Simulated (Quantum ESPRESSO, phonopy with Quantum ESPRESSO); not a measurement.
# LiF (Fm-3m): phonons against volume, part 6 of 9

Aim: how the vibrations of LiF shift with volume, and the expansion that follows.

Experimental results on record:
- volume expansion coefficient 99.6 1e-6/K and heat capacity C_P per formula unit 42 J/mol/K near room temperature (given in “High-Throughput Prediction of Finite-Temperature Properties using the Quasi-Harmonic Approximation”, 2016, arXiv:1603.06924)
- volume expansion coefficient 106.5 1e-6/K near room temperature (given in “Descriptors for thermal expansion in solids”, 2017, arXiv:1701.03966)

Quantum ESPRESSO 7.5; DFT PBE+D3(BJ), scalar-relativistic, plane waves, GBRV ultrasoft pseudopotentials.

So far. Step 6 (Born charges and dielectric tensor): The Born charges sum to zero within 0.0030 e; the rest is removed before use. Acoustic frequencies in this log differ from zero by the error of the sum rule, which ph.x does not impose. Step 7 (A displaced supercell): At this level the gap is 9.27 eV on the k-mesh of the self-consistent run, which can miss the band edges.

### Step 9. Lattice dynamics at this volume, V/V0 1

This step: DFT PBE+D3(BJ), scalar-relativistic, plane waves, GBRV ultrasoft pseudopotentials (phonopy with Quantum ESPRESSO 4.10.0 / 7.5).

Elapsed: 8 min, on 4 threads of Arm Neoverse V2, shared host.

This step gave:

| Item | Value |
| --- | --- |
| point group | m-3m |
| highest frequency | 647.6 cm⁻¹ |
| Debye temperature from the second moment | 651 K |
| lowest frequency on the path | 0 cm⁻¹ |
| zero-point energy | 0.1235 eV/cell |
| Γ frequencies | 0, 0, 0, 312.1, 312.1, 312.1 cm⁻¹ (negative: imaginary) |

Phonopy, LO-TO term from ph.x's tensors. Phonon branches along the path, in cm⁻¹:

```csv
point,branch 1,branch 2,branch 3,branch 4,branch 5,branch 6
Γ,0,0,0,312,312,648
halfway,175,175,268,338,338,567
X,255,255,340,340,368,450
halfway,253,277,337,362,363,443
U,248,318,327,347,420,425
jump to K,248,318,327,347,420,425
halfway,168,206,286,287,354,598
Γ,0,0,0,312,312,648
halfway,143,143,263,306,306,632
L,218,218,301,301,395,604
halfway,237,277,318,349,377,526
W,277,328,328,375,400,400
halfway,267,282,357,358,358,436
X,255,255,340,340,368,450
```

The phonon branches as a text plot (rows in cm⁻¹):

```
    634 |****                    **************
    607 |    *                  *              *****
    580 |     **                                    *
    553 |                     **                     *
    526 |       **          **                        *
    499 |         *                                    *
    472 |          **      *
    445 |            ****                               *    ****
    418 |                ***                             * **
    391 |                *  **                  ****** ******
    364 |          *******    ***              *      ** ********
    337 |    *****************   ****                ******** ***
    310 |****   **       *******   **********************  **
    283 |              **   *******                   *  ******
    256 |     **   ********   **            *        * **    ****
    229 |         *        ***   **              ******
    202 |    *  **            ***          *   **
    175 |     **                *  **        **
    148 |  ***                   **      ** *
    121 |                        **        *
     94 |  **                      ***
     67 | *                             ***
     40 | *                          *  *
     13 |*                            **
         Γ           X  U|K            Γ         L        W     X
```

Harmonic. Thermo, by row:

| T (K) | F_vib (meV/atom) | S (J/mol-atom/K) | C_V (J/mol-atom/K) |
| --- | --- | --- | --- |
| 0 | 61.78 | 0 | 0 |
| 50 | 61.74 | 0.276 | 0.939 |
| 100 | 61.15 | 2.397 | 6.335 |
| 150 | 58.99 | 6.092 | 12 |
| 200 | 54.78 | 10.12 | 15.9 |
| 250 | 48.53 | 13.96 | 18.42 |
| 300 | 40.38 | 17.47 | 20.07 |
| 350 | 30.48 | 20.65 | 21.2 |
| 400 | 19.02 | 23.54 | 21.98 |
| 450 | 6.13 | 26.16 | 22.55 |
| 500 | -8.05 | 28.56 | 22.97 |
| 550 | -23.43 | 30.77 | 23.3 |
| 600 | -39.91 | 32.8 | 23.55 |
| 650 | -57.41 | 34.7 | 23.74 |
| 700 | -75.85 | 36.46 | 23.9 |
| 750 | -95.18 | 38.12 | 24.03 |
| 800 | -115.3 | 39.67 | 24.14 |
| 850 | -136.3 | 41.14 | 24.23 |
| 900 | -158 | 42.52 | 24.3 |
| 950 | -180.3 | 43.84 | 24.37 |
| 1000 | -203.4 | 45.09 | 24.42 |

Phonopy on the run's constants, 21x21x21 mesh, Gaussian sigma 4.9 cm⁻¹. Modes against wavenumber; read off at these points; values in 1/cm⁻¹/cell:

```csv
wavenumber (cm⁻¹),F,Li
0.0,2.0e-5,1.0e-5
20.0,2.9e-5,9.5e-6
40.0,1.3e-4,5.0e-5
60.0,4.5e-4,1.6e-4
80.0,8.3e-4,2.8e-4
100.0,0.00119,3.9e-4
120.0,0.00139,4.4e-4
140.0,0.00245,7.2e-4
160.0,0.00395,0.00102
180.0,0.00586,0.00128
200.0,0.00832,0.00135
220.0,0.0162,0.00137
236.1,0.0195,0.00153
240.0,0.0194,0.00153
260.0,0.0155,0.00126
280.0,0.00957,0.00130
300.0,0.0114,0.0191
320.0,0.0107,0.0235
335.4,0.0142,0.0268
340.0,0.0187,0.0262
348.3,0.0231,0.0201
360.0,0.0111,0.0117
380.0,0.00637,0.00987
400.0,3.8e-4,0.00417
420.0,2.6e-5,0.00143
440.0,1.9e-4,0.00370
460.0,2.6e-4,0.00397
480.0,2.4e-4,0.00411
500.0,2.8e-4,0.00403
520.0,3.6e-4,0.00404
540.0,4.3e-4,0.00452
560.0,5.1e-4,0.00497
580.0,6.1e-4,0.00505
600.0,7.3e-4,0.00503
620.0,7.6e-4,0.00319
640.0,4.7e-4,0.00145
660.0,0,7.9e-6
```

No LO-TO term. The modes at Γ (shares of kinetic energy by element, %):

```csv
mode,frequency (cm⁻¹),symmetry,Li %,F %
1,0.0,T1u,27,73
2,0.0,T1u,27,73
3,0.0,T1u,27,73
4,312.1,T1u,73,27
5,312.1,T1u,73,27
6,312.1,T1u,73,27
```

Displacements in mode 4 (312.1 cm⁻¹), the largest set to 1:
```
Li1  1.00  0.00  0.00
F2  -0.37  0.00  0.00
```

No mode is imaginary beyond numerical noise along the path.

The time given is that of the 2 pw.x runs on displaced cells behind this step, not all of which are shown.

### Step 10. Ground state at this cell, V/V0 1.015

A tight ground state at this cell gives the energy and pressure of this member.

This step: DFT PBE+D3(BJ), scalar-relativistic, plane waves, GBRV ultrasoft pseudopotentials (Quantum ESPRESSO 7.5).

System of this step: LiF. It takes space group Fm-3m (No. 225, cubic). The conventional cell has a = 4.018 Å, b = 4.018 Å, c = 4.018 Å, α = 90.00°, β = 90.00°, γ = 90.00°. Nearest to Li lie 6 F at 2.01 Å. F has 6 Li at 2.01 Å nearest. Farther neighbours and most contacts between anions are not listed.

Input file scf.in:

```
&CONTROL
  calculation = 'scf'
  prefix      = 'x'
  outdir      = './tmp'
  pseudo_dir  = './pseudo'
  tprnfor     = .true.
  tstress     = .true.
/
&SYSTEM
  ibrav           = 0
  nat             = 2
  ntyp            = 2
  ecutwfc         = 45.0
  ecutrho         = 270.0
  occupations     = 'fixed'
  nbnd            = 7
  vdw_corr        = 'grimme-d3'
  dftd3_version   = 4
  dftd3_threebody = .false.
/
&ELECTRONS
  conv_thr         = 1.0d-12
  mixing_beta      = 0.7
  electron_maxstep = 100
/
ATOMIC_SPECIES
 Li      6.9400  Li.upf
 F      18.9984  F.upf
CELL_PARAMETERS angstrom
     0.000000000    2.008988879    2.008988879
     2.008988879    0.000000000    2.008988879
     2.008988879    2.008988879    0.000000000
ATOMIC_POSITIONS crystal
 Li     0.000000000   0.000000000   0.000000000
 F      0.500000000   0.500000000   0.500000000
K_POINTS automatic
 12 12 12 0 0 0
```

The run is started by

```bash
OMP_NUM_THREADS=1 mpirun -n 4 pw.x -nk 4 -in scf.in > scf.out
```

Output:

```text
[banner, memory and clock lines left out]
Program PWSCF v.7.5

     Message from routine setup:
     using ibrav=0 with symmetry is DISCOURAGED, use correct ibrav instead

     G-vector sticks info

     bravais-lattice index     =            0
     lattice parameter (alat)  =       5.3690  a.u.
     unit-cell volume          =     109.4357 (a.u.)^3
     number of atoms/cell      =            2
     number of atomic types    =            2
     number of electrons       =        10.00
[...]
atom    2 type  2   force =     0.00000000   -0.00000000    0.00000000

     Total force =     0.000000     Total SCF correction =     0.000000

     Computing stress (Cartesian axis) and pressure

          total   stress  (Ry/bohr**3)                   (kbar)     P=      -10.84
  -0.00007370  -0.00000000  -0.00000000          -10.84       -0.00       -0.00
  -0.00000000  -0.00007370  -0.00000000           -0.00      -10.84       -0.00
  -0.00000000  -0.00000000  -0.00007370           -0.00       -0.00      -10.84

     XML data file, charge density, pseudopotentials, collected wavefunctions
[key lines of the parts left out:]
!    total energy              =     -63.39114936 Ry
convergence has been achieved in  11 iterations
```

Run time: 2.2 s. Hardware: 4 MPI ranks; 8.4 s of CPU time.

At this level the gap is 9.13 eV on the k-mesh of the self-consistent run, which can miss the band edges.

### Step 11. Ph1.015 field d3hess

Input file d3hess.in:

```
&INPUT
  prefix = 'x'
  outdir = './tmp'
  step   = 0.001
/
```

The run is started by

```bash
d3hess.x -in d3hess.in > d3hess.out
```

Output:

```text
[banner, memory and clock lines left out]
Program d3hess v.7.5

     ./tmp/x.save/

     IMPORTANT: XC functional enforced from input :
     Exchange-correlation= PBE
                           (   1   4   3   4   0   0   0)
     Any further DFT definition will be discarded
     Please, verify this is what you really want

     G-vector sticks info

     Differentiation step:           0.001000000000
     DFT-D3 version:    4
     DFT-D3 threebody: F
     Using a general (and memory consuming) algorithm for any q

 |G(force)| =   4.3659422793555155E-003  supercell gradient
[...]
|H(unit cell)| =   3.9812888412400627E-008
     Displacement step:    2   3  -1

 |G(force)| =   4.3659047283520552E-003  supercell gradient
 |G(force)| =   1.9908899017816048E-008  supercell gradient for atoms in the unit cell
 |G(force)| =   1.9908899017816048E-008  unit cell gradient
     Displacement step:    2   3   1

 |G(force)| =   4.3660871506394422E-003  supercell gradient
 |G(force)| =   2.4527467094229846E-008  supercell gradient for atoms in the unit cell
 |G(force)| =   2.4527467094229846E-008  unit cell gradient
 |H(unit cell)| =   3.9812888407402676E-008

     Writing Hessian on file: ./tmp/x.hess

Note: The following floating-point exceptions are signalling: IEEE_UNDERFLOW_FLAG
```

It took 2 s on 1 thread.

### Step 12. Born charges and dielectric tensor

In a polar crystal the Born charges and ε∞ give the long-range dipole term that a finite supercell misses.

Input file ph.in:

```
phonons
&INPUTPH
  prefix = 'x'
  outdir = './tmp'
  fildyn = 'x.dyn'
  tr2_ph = 1.0d-18
  epsil  = .true.
/
0.000000000 0.000000000 0.000000000
```

scf.in is that of step 10.

The run is started by

```bash
OMP_NUM_THREADS=1 mpirun -n 4 ph.x -nk 4 -in ph.in > ph.out
```

Output:

```text
[banner, memory and clock lines left out]
Program PHONON v.7.5

     ./tmp/x.save/

     IMPORTANT: XC functional enforced from input :
     Exchange-correlation= PBE
                           (   1   4   3   4   0   0   0)
     Any further DFT definition will be discarded
     Please, verify this is what you really want

     G-vector sticks info

     Reading collected, re-writing distributed wavefunctions in ./tmp/

     Number and degeneracy of irreps per q-point
       N         xq(1)         xq(2)         xq(3)   N irreps
[...]
freq (    1) =       0.491893 [THz] =      16.407768 [cm-1]
     freq (    2) =       0.491893 [THz] =      16.407768 [cm-1]
     freq (    3) =       0.491893 [THz] =      16.407768 [cm-1]
     freq (    4) =       8.982997 [THz] =     299.640524 [cm-1]
     freq (    5) =       8.982997 [THz] =     299.640524 [cm-1]
     freq (    6) =       8.982997 [THz] =     299.640524 [cm-1]
 **************************************************************************

     Mode symmetry, O_h (m-3m)  point group:

     freq (   1-   3) =         16.4  [cm-1]   --> T_1u G_15  G_4- I
     freq (   4-   6) =        299.6  [cm-1]   --> T_1u G_15  G_4- I
```

The job ended after 20 s (4 MPI ranks).

The Born charges sum to zero within 0.0035 e; the rest is removed before use. Acoustic frequencies in this log differ from zero by the error of the sum rule, which ph.x does not impose.

### Step 13. A displaced supercell

One atom (for the harmonic constants) or a pair of atoms (for the cubic ones) is moved by a few hundredths of an ångström; the forces on all atoms give a column of force constants. The threshold is tight because the forces are small.

System of this step: LiF. The cell holds 54 atoms: 27 Li and 27 F. Cell: a = 8.523 Å, b = 8.523 Å, c = 8.523 Å, α = 60.0°, β = 60.0°, γ = 60.0°. It derives from LiF, repeated 3×3×3.

Input file disp-00001.in:

```
&CONTROL
  calculation = 'scf'
  prefix      = 'x'
  outdir      = './tmp'
  pseudo_dir  = './pseudo'
  tprnfor     = .true.
  disk_io     = 'none'
/
&SYSTEM
  ibrav           = 0
  nat             = 54
  ntyp            = 2
  ecutwfc         = 45.0
  ecutrho         = 270.0
  occupations     = 'fixed'
  nbnd            = 137
  vdw_corr        = 'grimme-d3'
  dftd3_version   = 4
  dftd3_threebody = .false.
/
&ELECTRONS
  conv_thr         = 1.0d-11
  mixing_beta      = 0.7
  electron_maxstep = 100
/
ATOMIC_SPECIES
 Li      6.9400  Li.upf
 F      18.9984  F.upf
CELL_PARAMETERS angstrom
     0.000000000    6.026966638    6.026966638
     6.026966638    0.000000000    6.026966638
     6.026966638    6.026966638    0.000000000
ATOMIC_POSITIONS crystal
 Li     0.002346477   0.000000000   0.000000000
 Li     0.333333333   0.000000000   0.000000000
 Li     0.666666667   0.000000000   0.000000000
 Li     0.000000000   0.333333333   0.000000000
 Li     0.333333333   0.333333333   0.000000000
 Li     0.666666667   0.333333333   0.000000000
 Li     0.000000000   0.666666667   0.000000000
 Li     0.333333333   0.666666667   0.000000000
 Li     0.666666667   0.666666667   0.000000000
 Li     0.000000000   0.000000000   0.333333333
 Li     0.333333333   0.000000000   0.333333333
 Li     0.666666667   0.000000000   0.333333333
 Li     0.000000000   0.333333333   0.333333333
 Li     0.333333333   0.333333333   0.333333333
 Li     0.666666667   0.333333333   0.333333333
 Li     0.000000000   0.666666667   0.333333333
 Li     0.333333333   0.666666667   0.333333333
 Li     0.666666667   0.666666667   0.333333333
 Li     0.000000000   0.000000000   0.666666667
 Li     0.333333333   0.000000000   0.666666667
 Li     0.666666667   0.000000000   0.666666667
 Li     0.000000000   0.333333333   0.666666667
 Li     0.333333333   0.333333333   0.666666667
 Li     0.666666667   0.333333333   0.666666667
 Li     0.000000000   0.666666667   0.666666667
 Li     0.333333333   0.666666667   0.666666667
 Li     0.666666667   0.666666667   0.666666667
 F      0.166666667   0.166666667   0.166666667
 F      0.500000000   0.166666667   0.166666667
 F      0.833333333   0.166666667   0.166666667
 F      0.166666667   0.500000000   0.166666667
 F      0.500000000   0.500000000   0.166666667
 F      0.833333333   0.500000000   0.166666667
 F      0.166666667   0.833333333   0.166666667
 F      0.500000000   0.833333333   0.166666667
 F      0.833333333   0.833333333   0.166666667
 F      0.166666667   0.166666667   0.500000000
 F      0.500000000   0.166666667   0.500000000
 F      0.833333333   0.166666667   0.500000000
 F      0.166666667   0.500000000   0.500000000
 F      0.500000000   0.500000000   0.500000000
 F      0.833333333   0.500000000   0.500000000
 F      0.166666667   0.833333333   0.500000000
 F      0.500000000   0.833333333   0.500000000
 F      0.833333333   0.833333333   0.500000000
 F      0.166666667   0.166666667   0.833333333
 F      0.500000000   0.166666667   0.833333333
 F      0.833333333   0.166666667   0.833333333
 F      0.166666667   0.500000000   0.833333333
 F      0.500000000   0.500000000   0.833333333
 F      0.833333333   0.500000000   0.833333333
 F      0.166666667   0.833333333   0.833333333
 F      0.500000000   0.833333333   0.833333333
 F      0.833333333   0.833333333   0.833333333
K_POINTS automatic
 3 3 3 0 0 0
```

The run is started by

```bash
OMP_NUM_THREADS=1 mpirun -n 2 pw.x -nk 2 -in disp-00001.in > disp-00001.out
```

Output:

```text
[banner, memory and clock lines left out]
Program PWSCF v.7.5

     Message from routine setup:
     using ibrav=0 with symmetry is DISCOURAGED, use correct ibrav instead

     G-vector sticks info

     bravais-lattice index     =            0
     lattice parameter (alat)  =      16.1069  a.u.
     unit-cell volume          =    2954.7651 (a.u.)^3
     number of atoms/cell      =           54
     number of atomic types    =            2
     number of electrons       =       270.00
[...]
atom    1 type  1   force =     0.00000000   -0.00212164   -0.00212164
     atom    2 type  1   force =     0.00000000    0.00047647    0.00047647
     atom    3 type  1   force =    -0.00000000    0.00046530    0.00046530
[...]
atom   53 type  2   force =     0.00017009   -0.00010267   -0.00010267
     atom   54 type  2   force =    -0.00016730   -0.00010205   -0.00010205

     Total force =     0.003622     Total SCF correction =     0.000000
     Message from routine punch:
     Nothing written, as per user request (disk_io='none')
[key lines of the parts left out:]
!    total energy              =   -1711.56097691 Ry
convergence has been achieved in  13 iterations
```

Elapsed: 7.6 min, on 2 MPI ranks; 15 min of CPU time.

### Step 14. Phonons, V/V0 1.015

This step: DFT PBE+D3(BJ), scalar-relativistic, plane waves, GBRV ultrasoft pseudopotentials (phonopy with Quantum ESPRESSO 4.10.0 / 7.5).

Wall time 7.6 min (4 threads).

No mode is imaginary beyond numerical noise along the path. The highest zone-centre mode (no LO–TO term) moved by -4.0 % for a volume change of +1.5 %.

The time given is that of the 2 pw.x runs on displaced cells behind this step, not all of which are shown.

### Step 15. Ground state at this cell, V/V0 0.985

A tight ground state at this cell gives the energy and pressure of this member.

This step: DFT PBE+D3(BJ), scalar-relativistic, plane waves, GBRV ultrasoft pseudopotentials (Quantum ESPRESSO 7.5).

System of this step: LiF. The structure is cubic, space group Fm-3m (No. 225). Conventional cell: a = 3.978 Å, b = 3.978 Å, c = 3.978 Å, α = 90.00°, β = 90.00°, γ = 90.00°. Nearest to Li lie 6 F at 1.99 Å. F has 6 Li at 1.99 Å nearest. Farther neighbours and most contacts between anions are not listed.

Edit scf.in of step 12 so:

```diff
@@ -29,5 +29,5 @@
 CELL_PARAMETERS angstrom
-     0.000000000    2.008988879    2.008988879
-     2.008988879    0.000000000    2.008988879
-     2.008988879    2.008988879    0.000000000
+     0.000000000    1.988997614    1.988997614
+     1.988997614    0.000000000    1.988997614
+     1.988997614    1.988997614    0.000000000
 ATOMIC_POSITIONS crystal
```

The run is started by

```bash
OMP_NUM_THREADS=1 mpirun -n 4 pw.x -nk 4 -in scf.in > scf.out
```

Output:

```text
[banner, memory and clock lines left out]
Program PWSCF v.7.5

     Message from routine setup:
     using ibrav=0 with symmetry is DISCOURAGED, use correct ibrav instead

     G-vector sticks info

     bravais-lattice index     =            0
     lattice parameter (alat)  =       5.3155  a.u.
     unit-cell volume          =     106.2012 (a.u.)^3
     number of atoms/cell      =            2
     number of atomic types    =            2
     number of electrons       =        10.00
[...]
atom    2 type  2   force =     0.00000000    0.00000000   -0.00000000

     Total force =     0.000000     Total SCF correction =     0.000000

     Computing stress (Cartesian axis) and pressure

          total   stress  (Ry/bohr**3)                   (kbar)     P=       11.62
   0.00007896   0.00000000  -0.00000000           11.62        0.00       -0.00
  -0.00000000   0.00007896   0.00000000           -0.00       11.62        0.00
  -0.00000000  -0.00000000   0.00007896           -0.00       -0.00       11.62

     XML data file, charge density, pseudopotentials, collected wavefunctions
[key lines of the parts left out:]
!    total energy              =     -63.39114613 Ry
convergence has been achieved in  11 iterations
```

The job ended after 2 s (4 MPI ranks; 7.8 s of CPU time).

The run ends at a pressure of 1.16 GPa.

### Step 16. Ph0.985 field d3hess

d3hess.in is that of step 11.

The run is started by

```bash
d3hess.x -in d3hess.in > d3hess.out
```

Output:

```text
[banner, memory and clock lines left out]
Program d3hess v.7.5

     ./tmp/x.save/

     IMPORTANT: XC functional enforced from input :
     Exchange-correlation= PBE
                           (   1   4   3   4   0   0   0)
     Any further DFT definition will be discarded
     Please, verify this is what you really want

     G-vector sticks info

     Differentiation step:           0.001000000000
     DFT-D3 version:    4
     DFT-D3 threebody: F
     Using a general (and memory consuming) algorithm for any q

 |G(force)| =   4.5057248159705490E-003  supercell gradient
[...]
|H(unit cell)| =   3.7007192335920829E-008
     Displacement step:    2   3  -1

 |G(force)| =   4.5056841406694494E-003  supercell gradient
 |G(force)| =   2.0543104881985240E-008  supercell gradient for atoms in the unit cell
 |G(force)| =   2.0543104881985240E-008  unit cell gradient
     Displacement step:    2   3   1

 |G(force)| =   4.5058746429756233E-003  supercell gradient
 |G(force)| =   2.3479820832252452E-008  supercell gradient for atoms in the unit cell
 |G(force)| =   2.3479820832252452E-008  unit cell gradient
 |H(unit cell)| =   3.7007192335782684E-008

     Writing Hessian on file: ./tmp/x.hess

Note: The following floating-point exceptions are signalling: IEEE_UNDERFLOW_FLAG
```

Run time: 1.9 s. Hardware: 1 thread.

(Continued in part 7 of 9.)

[Logs are printed without paths, hosts, clocks, repeated set-up lines and the standing remarks that a program may print on its own settings, such as how far it seeks lower states.]

[Hosts, paths, dates, database ids (printed as entryN), source tags and the programs' standing remarks are cut or masked in the printed files.]

[A step with changed settings may run another functional than the one named; its input shows which.]

[Pressures of single members of a volume series are the stress at the run's cutoff; with an incomplete basis they can lie off −dE/dV of the same runs, and they are not shown converged.]
